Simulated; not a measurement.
# ScCd (Pm-3m): heat capacity C_V against temperature, fitted and tested on a withheld row

System: ScCd (Pm-3m), 1 Sc and 1 Cd in the cell. Cell as run: a = 3.485, b = 3.485, c = 3.485 Å, angles 90.0, 90.0, 90.0°, 2 atoms. From the study “ScCd (Pm-3m): phonons and vibrational spectra”.

Method: DFT PBEsol, scalar-relativistic, plane waves, PAW; PAW set soft_1. Settings shared by all rows: cutoff 420 eV, 12×12×12 k-mesh, 4×4×4 q-mesh, Methfessel-Paxton occupations, smearing width 0.2 eV, PAW set soft 1. The phonon runs are without spin polarisation, although the cell has an odd electron count. These are harmonic frequencies at zero temperature: anharmonic shifts, linewidths and thermal expansion are left out.

Harmonic thermodynamic functions per atom, from the density of states. Interpolated from a 4×4×4 q mesh.

Computed values, one withheld:

```
temperature (K)  heat capacity C_V (J/mol-atom/K)
              0                              0.00
             50                             10.38
            100                             18.41
            200                             22.93
            300                                 ?
            400                             24.41
            500                             24.60
            600                             24.70
            700                             24.76
            800                             24.81
            900                             24.83
           1000                             24.86
```

**Question.** Fit the rows given and predict the heat capacity C_V at temperature = 300 K.

**Law.** At high temperature the harmonic heat capacity approaches 3R as C_V = 3R (1 − Θ²/20T² + b/T⁴), a parabola in 1/T², with Θ the second-moment Debye temperature. Only rows above 0.85 × 3R are used. In symbols, C_V = c0 + c1 w + c2 w², w = 10⁴/T², with heat capacity C_V in J/mol-atom/K.

**Fit.** Least squares on 8 rows gives c0 = 24.9409, c1 = -8.6627 and c2 = 2.4767.

```
temperature (K)         w  computed     fit  computed − fit
            200      0.25     22.93  22.930           0.000
            400    0.0625     24.41  24.409           0.001
            500      0.04     24.60  24.598           0.002
            600  0.027778     24.70  24.702          -0.002
            700  0.020408     24.76  24.765          -0.005
            800  0.015625     24.81  24.806           0.004
            900  0.012346     24.83  24.834          -0.004
           1000      0.01     24.86  24.855           0.005
```

The intercept, 24.94, stands against 3R = 24.94 J/(mol K). From the linear term, Θ = √(−20 × 10⁴ c1 / c0) = 264 K.

**Prediction.** At temperature = 300 K, w = 0.11111, so the law predicts 24.009 J/mol-atom/K. The computed value is 24.01 J/mol-atom/K, within one unit of its last digit of the prediction. The row lies between fitted rows, so this is an interpolation. The miss is of the size of the rounding of the printed values.

The run (DFPT phonons, PBEsol, ScCd, 2 atoms, k-mesh 12×12×12, cutoff 420 eV, q-mesh 4×4×4) took 6.3 min on 4 threads of Arm Neoverse V1, shared host.

[Logs are printed without paths, hosts, clocks, repeated set-up lines and the standing remarks that a program may print on its own settings, such as how far it seeks lower states.]

[Hosts, paths, dates, database ids (printed as entryN), source tags and the programs' standing remarks are cut or masked in the printed files.]
